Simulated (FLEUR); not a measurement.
# How the volume moves the moments of MnPt, part 2 of 2

How does the volume change the magnetic state of MnPt?

FLEUR MaX-R8.1; PBE; all-electron FLAPW, Dirac cores, scalar-relativistic bands.

So far, largest spin moment in the muffin-tin sphere (μB): step 2 (factor 1, start ferro +) 3.79; step 3 (factor 1, start antiferro q=(1/2,1/2,0) +-) 3.74.

## 4. Factor 1, start no spin polarisation

The k list default-1 (kpts.xml, not shown) is a Γ-centred 10×10×10 mesh.

Contents of inp.xml:

```
<?xml version="1.0" encoding="UTF-8" standalone="no"?>
<fleurInput fleurInputVersion="0.39">
   <comment>
      MnPt
   </comment>
   <calculationSetup>
      <cutoffs Kmax="3.6" Gmax="10.8" GmaxXC="10.8" numbands="0"/>
      <scfLoop itmax="110" minDistance="0.00002" maxIterBroyd="15" imix="Anderson" alpha="0.05" precondParam="0.0" spinf="2.0" sdNocoIR="T"/>
      <coreElectrons ctail="T" frcor="F" kcrel="0" coretail_lmax="0"/>
      <xcFunctional name="pbe" relativisticCorrections="F"/>
      <magnetism jspins="1"/>
      <soc l_soc="F" theta="0.0" phi="0.0" spav="F"/>
      <expertModes spex="0" secvar="F"/>
      <geometryOptimization l_f="F" forcealpha="1.0" forcemix="BFGS" epsdisp="0.00001" epsforce="0.00001"/>
      <ldaU l_linMix="F" mixParam="0.05" spinf="1.0"/>
   </calculationSetup>
   <cell>
      <bzIntegration valenceElectrons="31.0" mode="hist" fermiSmearingEnergy="0.00183747">
         <kPointListSelection listName="default-1"/>
         <xi:include xmlns:xi="http://www.w3.org/2001/XInclude" href="kpts.xml"> </xi:include>
      </bzIntegration>
      <xi:include xmlns:xi="http://www.w3.org/2001/XInclude" href="sym.xml"> </xi:include>
      <bulkLattice scale="1.0">
         <bravaisMatrix>
            <row-1>    5.3479249326179996     0.0000000000000000     0.0000000000000000</row-1>
            <row-2>    0.0000000000000000     5.3479249326179996     0.0000000000000000</row-2>
            <row-3>    0.0000000000000000     0.0000000000000000     6.9163976160359999</row-3>
         </bravaisMatrix>
      </bulkLattice>
   </cell>
   <atomSpecies>
      <species name="Manganese (Mn)" element="Mn" atomicNumber="25">
         <mtSphere radius="2.39" gridPoints="791" logIncrement="0.015"/>
         <atomicCutoffs lmax="8" lnonsphr="6"/>
         <electronConfig flipSpins="F">
            <coreConfig>(1s1/2) (2s1/2) (2p1/2) (2p3/2)</coreConfig>
            <valenceConfig>(3s1/2) (3p1/2) (3p3/2) (4s1/2) (3d3/2) (3d5/2)</valenceConfig>
            <stateOccupation state="(3d3/2)" spinUp="1.000000" spinDown="1.000000"/>
            <stateOccupation state="(3d5/2)" spinUp="1.500000" spinDown="1.500000"/>
         </electronConfig>
         <energyParameters s="4" p="4" d="3" f="4"/>
         <lo type="SCLO" l="0" n="3" eDeriv="0"/>
         <lo type="SCLO" l="1" n="3" eDeriv="0"/>
      </species>
      <species name="Platinum (Pt)" element="Pt" atomicNumber="78">
         <mtSphere radius="2.39" gridPoints="791" logIncrement="0.017"/>
         <atomicCutoffs lmax="8" lnonsphr="6"/>
         <electronConfig flipSpins="F">
            <coreConfig>(1s1/2) (2s1/2) (2p1/2) (2p3/2) (3s1/2) (3p1/2) (3p3/2) (4s1/2) (3d3/2) (3d5/2) (4p1/2) (4p3/2) (5s1/2) (4d3/2) (4d5/2) (4f5/2) (4f7/2)</coreConfig>
            <valenceConfig>(5p1/2) (5p3/2) (6s1/2) (5d3/2) (5d5/2)</valenceConfig>
            <stateOccupation state="(6s1/2)" spinUp="0.500000" spinDown="0.500000"/>
            <stateOccupation state="(5d3/2)" spinUp="1.800000" spinDown="1.800000"/>
            <stateOccupation state="(5d5/2)" spinUp="2.700000" spinDown="2.700000"/>
         </electronConfig>
         <energyParameters s="6" p="6" d="5" f="5"/>
         <lo type="SCLO" l="1" n="5" eDeriv="0"/>
      </species>
   </atomSpecies>
   <atomGroups>
      <atomGroup species="Manganese (Mn)">
         <relPos label="                   1">.0000000000 .0000000000 .0000000000</relPos>
         <force calculate="T" relaxXYZ="TTT"/>
      </atomGroup>
      <atomGroup species="Platinum (Pt)">
         <relPos label="                   2">1.000/2.000 1.000/2.000 1.000/2.000</relPos>
         <force calculate="T" relaxXYZ="TTT"/>
      </atomGroup>
   </atomGroups>
   <output dos="F" band="F" slice="F">
      <bandDOS minEnergy="-.5*Htr" maxEnergy="0.5*Htr" sigma="0.015" storeEVData="T"/>
      <plotting iplot="0" polar="F">
         <plot TwoD="T" vec1="  1.0  0.0  0.0" vec2="  0.0  1.0  0.0" vec3="  0.0  0.0  1.0" zero="  0.0  0.0  0.0" file="plot"/>
      </plotting>
      <moessbauerParams electricFieldGradient="F" isomerShift="F" coreHyperfine="F" valenceHyperfine="F"/>
   </output>
</fleurInput>
```

Contents of crystal.txt:

```
MnPt
&input film=F cartesian=F /
2.83000000000  0.00000000000  0.00000000000
0.00000000000  2.83000000000  0.00000000000
0.00000000000  0.00000000000  3.66000000000
1.8897261246
1.0 1.0 1.0

2
25 0.00000000000  0.00000000000  0.00000000000
78 0.50000000000  0.50000000000  0.50000000000

&kpt div1=10 div2=10 div3=10 gamma=T /
```

On the command line:

```
$ OMP_NUM_THREADS=1 inpgen -f crystal.txt > inpgen.log  # inp.xml is then edited as shown
$ OMP_NUM_THREADS=1 mpirun -n 8 fleur_MPI > fleur.log
```

Output:

```text
[banner, memory and clock lines left out]
Welcome to FLEUR        (www.flapw.de)
      MaX-Release 8.1          (www.max-centre.eu)

 ========== k-point set info ==========
 Selected k-point list: default-1
 k-point list type: mesh
 0 x 0 x 0
 Number of k points: 128

 [... set-up left out ...]
 Iteration:     1   Distance:      46.23267724 me/bohr^3
 Iteration:     2   Distance:      19.04366464 me/bohr^3
 Iteration:     3   Distance:      14.92588705 me/bohr^3
 Iteration:     4   Distance:       8.77773619 me/bohr^3
 Iteration:     5   Distance:       5.98940644 me/bohr^3
[...]
<FermiEnergy value="0.4118521585" units="Htr"/>
         [... left out ...]
         <totalEnergy value="   -19605.3711643583" units="Htr">
            <sumOfEigenvalues value="   -11999.9754765547">
               <coreElectrons value="-11982.7458065099"/>
               <valenceElectrons value="-17.2296700448"/>
            </sumOfEigenvalues>
         [... left out ...]
            <freeEnergy value="-19605.3727085152"/>
            <extrapolationTo0K value="-19605.3719364367"/>
         </totalEnergy>
         <densityConvergence units="me/bohr^3">
            <chargeDensity spin="1" distance="0.0000132785"/>
         </densityConvergence>
      </iteration>
```

It took 9.1 s on 8 MPI ranks of Arm Neoverse V1, shared host; peak memory 0.34 GiB; 72 s of CPU time.

This step gave:

```yaml
free_energy: -533489.3693 eV
program_s_band_gap_on_this_mesh_in_a_metal_only_a_level_spacing: 0.004402 eV
final_state: non-magnetic (no spin polarisation)
```

## 5. Factor 1.12, start ferro +

The farthest finished point is shown in full.

inp.xml: that of step 4 with these lines changed.

```diff
@@ -10,3 +10,3 @@
       <xcFunctional name="pbe" relativisticCorrections="F"/>
-      <magnetism jspins="1"/>
+      <magnetism jspins="2"/>
       <soc l_soc="F" theta="0.0" phi="0.0" spav="F"/>
@@ -24,5 +24,5 @@
          <bravaisMatrix>
-            <row-1>    5.3479249326179996     0.0000000000000000     0.0000000000000000</row-1>
-            <row-2>    0.0000000000000000     5.3479249326179996     0.0000000000000000</row-2>
-            <row-3>    0.0000000000000000     0.0000000000000000     6.9163976160359999</row-3>
+            <row-1>    5.5538137338620981     0.0000000000000000     0.0000000000000000</row-1>
+            <row-2>    0.0000000000000000     5.5538137338620981     0.0000000000000000</row-2>
+            <row-3>    0.0000000000000000     0.0000000000000000     7.1826707655498145</row-3>
          </bravaisMatrix>
@@ -31,3 +31,3 @@
    <atomSpecies>
-      <species name="Manganese (Mn)" element="Mn" atomicNumber="25">
+      <species name="Manganese 3.500" element="Mn" atomicNumber="25">
          <mtSphere radius="2.39" gridPoints="791" logIncrement="0.015"/>
@@ -37,4 +37,4 @@
             <valenceConfig>(3s1/2) (3p1/2) (3p3/2) (4s1/2) (3d3/2) (3d5/2)</valenceConfig>
-            <stateOccupation state="(3d3/2)" spinUp="1.000000" spinDown="1.000000"/>
-            <stateOccupation state="(3d5/2)" spinUp="1.500000" spinDown="1.500000"/>
+            <stateOccupation state="(3d3/2)" spinUp="1.25" spinDown="0.75"/>
+            <stateOccupation state="(3d5/2)" spinUp="3.0" spinDown="0.0"/>
          </electronConfig>
@@ -59,3 +59,3 @@
    <atomGroups>
-      <atomGroup species="Manganese (Mn)">
+      <atomGroup species="Manganese 3.500">
          <relPos label="                   1">.0000000000 .0000000000 .0000000000</relPos>
```

Contents of crystal.txt:

```
MnPt
&input film=F cartesian=F /
2.93895166160  0.00000000000  0.00000000000
0.00000000000  2.93895166160  0.00000000000
0.00000000000  0.00000000000  3.80090568260
1.8897261246
1.0 1.0 1.0

2
25 0.00000000000  0.00000000000  0.00000000000 : 3.500
78 0.50000000000  0.50000000000  0.50000000000

&kpt div1=10 div2=10 div3=10 gamma=T /
```

Output:

```text
[banner, memory and clock lines left out]
Welcome to FLEUR        (www.flapw.de)
      MaX-Release 8.1          (www.max-centre.eu)

 ========== k-point set info ==========
 Selected k-point list: default-1
 k-point list type: mesh
 0 x 0 x 0
 Number of k points: 128

 [... set-up left out ...]
 Iteration:     1   Distance:      25.79369753 me/bohr^3
 Iteration:     2   Distance:      13.87242504 me/bohr^3
 Iteration:     3   Distance:      10.21186941 me/bohr^3
 Iteration:     4   Distance:       8.95601012 me/bohr^3
 Iteration:     5   Distance:       8.81092782 me/bohr^3
[...]
<sumOfEigenvalues value="   -12003.5361384582">
               <coreElectrons value="-11984.8451061778"/>
               <valenceElectrons value="-18.6910322804"/>
            </sumOfEigenvalues>
         [... left out ...]
            <freeEnergy value="-19605.4034854766"/>
            <extrapolationTo0K value="-19605.4033688183"/>
         </totalEnergy>
         <densityConvergence units="me/bohr^3">
            <chargeDensity spin="1" distance="0.0000131077"/>
            <chargeDensity spin="2" distance="0.0000096657"/>
            <overallChargeDensity distance="0.0000173071"/>
            <spinDensity distance="0.0000151966"/>
         </densityConvergence>
      </iteration>
```

Elapsed: 16 s, on 8 MPI ranks; peak memory 0.37 GiB; 2.1 min of CPU time.

Spin moment in the muffin-tin sphere by atom:

| atom | spin moment in the muffin-tin sphere (μB) |
| --- | --- |
| Mn1 | 3.98 |
| Pt2 | 0.35 |

Read from the output:

- free energy: -533490.2068 eV
- program's band gap on this mesh (in a metal only a level spacing): 6.81e-4 eV
- magnetization: 4.399 μB
- final state: ferromagnetic

After 23 cycles the largest moment stands at 3.98 μB.

## 6. Factor 1.12, start antiferro q=(1/2,1/2,0) +-

The k list default-1 (kpts.xml, not shown) is a Γ-centred 5×10×10 mesh.

inp.xml: that of step 5 with these lines changed.

```diff
@@ -17,3 +17,3 @@
    <cell>
-      <bzIntegration valenceElectrons="31.0" mode="hist" fermiSmearingEnergy="0.00183747">
+      <bzIntegration valenceElectrons="62.0" mode="hist" fermiSmearingEnergy="0.00183747">
          <kPointListSelection listName="default-1"/>
@@ -24,4 +24,4 @@
          <bravaisMatrix>
-            <row-1>    5.5538137338620981     0.0000000000000000     0.0000000000000000</row-1>
-            <row-2>    0.0000000000000000     5.5538137338620981     0.0000000000000000</row-2>
+            <row-1>   11.1076274678186824     0.0000000000377945     0.0000000000000000</row-1>
+            <row-2>    5.5538137338809959     5.5538137339376874     0.0000000000000000</row-2>
             <row-3>    0.0000000000000000     0.0000000000000000     7.1826707655498145</row-3>
@@ -39,2 +39,15 @@
             <stateOccupation state="(3d5/2)" spinUp="3.0" spinDown="0.0"/>
+         </electronConfig>
+         <energyParameters s="4" p="4" d="3" f="4"/>
+         <lo type="SCLO" l="0" n="3" eDeriv="0"/>
+         <lo type="SCLO" l="1" n="3" eDeriv="0"/>
+      </species>
+      <species name="Manganese -3.500" element="Mn" atomicNumber="25">
+         <mtSphere radius="2.39" gridPoints="791" logIncrement="0.015"/>
+         <atomicCutoffs lmax="8" lnonsphr="6"/>
+         <electronConfig flipSpins="F">
+            <coreConfig>(1s1/2) (2s1/2) (2p1/2) (2p3/2)</coreConfig>
+            <valenceConfig>(3s1/2) (3p1/2) (3p3/2) (4s1/2) (3d3/2) (3d5/2)</valenceConfig>
+            <stateOccupation state="(3d3/2)" spinUp="0.75" spinDown="1.25"/>
+            <stateOccupation state="(3d5/2)" spinUp="0.0" spinDown="3.0"/>
          </electronConfig>
@@ -63,4 +76,9 @@
       </atomGroup>
+      <atomGroup species="Manganese -3.500">
+         <relPos label="                   2">1.000/2.000 .0000000000 .0000000000</relPos>
+         <force calculate="T" relaxXYZ="TTT"/>
+      </atomGroup>
       <atomGroup species="Platinum (Pt)">
-         <relPos label="                   2">1.000/2.000 1.000/2.000 1.000/2.000</relPos>
+         <relPos label="                   3">.0000000000 1.000/2.000 1.000/2.000</relPos>
+         <relPos label="                   4">1.000/2.000 1.000/2.000 1.000/2.000</relPos>
          <force calculate="T" relaxXYZ="TTT"/>
```

Contents of crystal.txt:

```
MnPt
&input film=F cartesian=F /
5.87790332325  0.00000000002  0.00000000000
2.93895166161  2.93895166164  0.00000000000
0.00000000000  0.00000000000  3.80090568260
1.8897261246
1.0 1.0 1.0

4
25 0.00000000000  0.00000000000  0.00000000000 : 3.500
25 0.50000000000  0.00000000000  0.00000000000 : -3.500
78 0.00000000000  0.50000000000  0.50000000000
78 0.50000000000  0.50000000000  0.50000000000

&kpt div1=5 div2=10 div3=10 gamma=T /
```

Output:

```text
[banner, memory and clock lines left out]
Welcome to FLEUR        (www.flapw.de)
      MaX-Release 8.1          (www.max-centre.eu)

 ========== k-point set info ==========
 Selected k-point list: default-1
 k-point list type: mesh
 0 x 0 x 0
 Number of k points: 112

 [... set-up left out ...]
 Iteration:     1   Distance:      22.14910124 me/bohr^3
 Iteration:     2   Distance:      14.06928385 me/bohr^3
 Iteration:     3   Distance:       9.64546405 me/bohr^3
 Iteration:     4   Distance:       7.22672240 me/bohr^3
 Iteration:     5   Distance:       7.22271187 me/bohr^3
[...]
<sumOfEigenvalues value="   -24007.5205143667">
               <coreElectrons value="-23969.9242967320"/>
               <valenceElectrons value="-37.5962176347"/>
            </sumOfEigenvalues>
         [... left out ...]
            <freeEnergy value="-39210.8252723635"/>
            <extrapolationTo0K value="-39210.8251499893"/>
         </totalEnergy>
         <densityConvergence units="me/bohr^3">
            <chargeDensity spin="1" distance="0.0000069330"/>
            <chargeDensity spin="2" distance="0.0000104483"/>
            <overallChargeDensity distance="0.0000084202"/>
            <spinDensity distance="0.0000156066"/>
         </densityConvergence>
      </iteration>
```

It took 54 s on 8 MPI ranks; peak memory 0.52 GiB; 7.1 min of CPU time.

This step gave:

```yaml
free_energy: -1066980.9115 eV
program_s_band_gap_on_this_mesh_in_a_metal_only_a_level_spacing: 2.85e-7 eV
magnetization: 0 μB
final_state: antiferromagnetic
largest_moment: 3.945 μB
```

After 23 cycles the largest moment stands at 3.95 μB.

## 7. Trends

In all 27 runs were made at the factors 0.88, 0.91, 0.94, 0.97, 1, 1.03, 1.06, 1.09 and 1.12, of which 27 converged. The tables hold the factors at which the parallel start converged, and CPU times count converged runs alone. Differences are of free energies.

Final states:

| volume factor | ferro + | antiferro q=(1/2,1/2,0) +- | no spin polarisation | CPU time (s) |
| --- | --- | --- | --- | --- |
| 0.88 | ferromagnetic | antiferromagnetic | non-magnetic | 559.6 |
| 0.91 | ferromagnetic | antiferromagnetic | non-magnetic | 551.2 |
| 0.94 | ferromagnetic | antiferromagnetic | non-magnetic | 551.1 |
| 0.97 | ferromagnetic | antiferromagnetic | non-magnetic | 557.9 |
| 1 | ferromagnetic | antiferromagnetic | non-magnetic | 589.2 |
| 1.03 | ferromagnetic | antiferromagnetic | non-magnetic | 590.2 |
| 1.06 | ferromagnetic | antiferromagnetic | non-magnetic | 598.8 |
| 1.09 | ferromagnetic | antiferromagnetic | non-magnetic | 616.2 |
| 1.12 | ferromagnetic | antiferromagnetic | non-magnetic | 632.2 |

The energy over the lowest point, ferro + by volume factor:

| volume factor | energy over the lowest point, ferro + (meV a primitive cell) |
| --- | --- |
| 0.8800 | 425 |
| 0.9100 | 261 |
| 0.9400 | 141 |
| 0.9700 | 58.0 |
| 1.0000 | 13.1 |
| 1.0300 | 0 |
| 1.0600 | 13.2 |
| 1.0900 | 48.6 |
| 1.1200 | 106 |

Table of largest sphere moment by volume factor:

| volume factor | ferro + (μB) | antiferro q=(1/2,1/2,0) +- (μB) |
| --- | --- | --- |
| 0.8800 | 3.26 | 3.45 |
| 0.9100 | 3.46 | 3.53 |
| 0.9400 | 3.62 | 3.61 |
| 0.9700 | 3.72 | 3.67 |
| 1.0000 | 3.79 | 3.74 |
| 1.0300 | 3.85 | 3.79 |
| 1.0600 | 3.89 | 3.85 |
| 1.0900 | 3.94 | 3.90 |
| 1.1200 | 3.98 | 3.95 |

Table of net moment, ferro + by volume factor:

| volume factor | net moment, ferro + (μB a primitive cell) |
| --- | --- |
| 0.8800 | 3.60 |
| 0.9100 | 3.86 |
| 0.9400 | 4.05 |
| 0.9700 | 4.16 |
| 1.0000 | 4.23 |
| 1.0300 | 4.29 |
| 1.0600 | 4.33 |
| 1.0900 | 4.36 |
| 1.1200 | 4.40 |

The energy less that of the parallel start by volume factor; values in meV a seeded atom:

| volume factor | antiferro q=(1/2,1/2,0) +- | no spin polarisation |
| --- | --- | --- |
| 0.8800 | -423 | 359 |
| 0.9100 | -410 | 500 |
| 0.9400 | -388 | 645 |
| 0.9700 | -362 | 790 |
| 1.0000 | -337 | 930 |
| 1.0300 | -312 | 1065 |
| 1.0600 | -289 | 1194 |
| 1.0900 | -268 | 1316 |
| 1.1200 | -249 | 1433 |

## 8. Summary of results

| Quantity | Value |
| --- | --- |
| largest moment, parallel start | 3.26 μB at 0.88, 3.98 μB at 1.12 |
| net moment, parallel start | 3.60 to 4.40 μB a primitive cell |
| start antiferro q=(1/2,1/2,0) +- less the parallel start | -422.6 meV at 0.88, -249.0 meV at 1.12, a seeded atom |
| spinless run less the parallel start | +359.1 meV at 0.88, +1432.9 meV at 1.12, a seeded atom |

What this shows: The largest moment of the parallel start goes from 3.26 μB at 0.88 to 3.98 μB at 1.12. Its energy is least at 1.03 of the points run. The start antiferro q=(1/2,1/2,0) +- lies under the parallel start at every point where both finished. The spinless run lies over the parallel start at every point where both finished. The opposed order is one of several, taken for its small cell; another can lie lower, so the scan does not name the ground state. Atoms were not relaxed at any point.

[Logs and program files are shortened in this print: banners, set-up blocks, solver, clock and traceback lines can be left out without a mark of their own.]

[Logs are printed without paths, hosts, clocks, repeated set-up lines and the standing remarks that a program may print on its own settings, such as how far it seeks lower states.]

[Hosts, paths, dates, database ids (printed as entryN), source tags and the programs' standing remarks are cut or masked in the printed files.]

[Where a cell is said to come from a database of computed structures, the database is the Materials Project.]
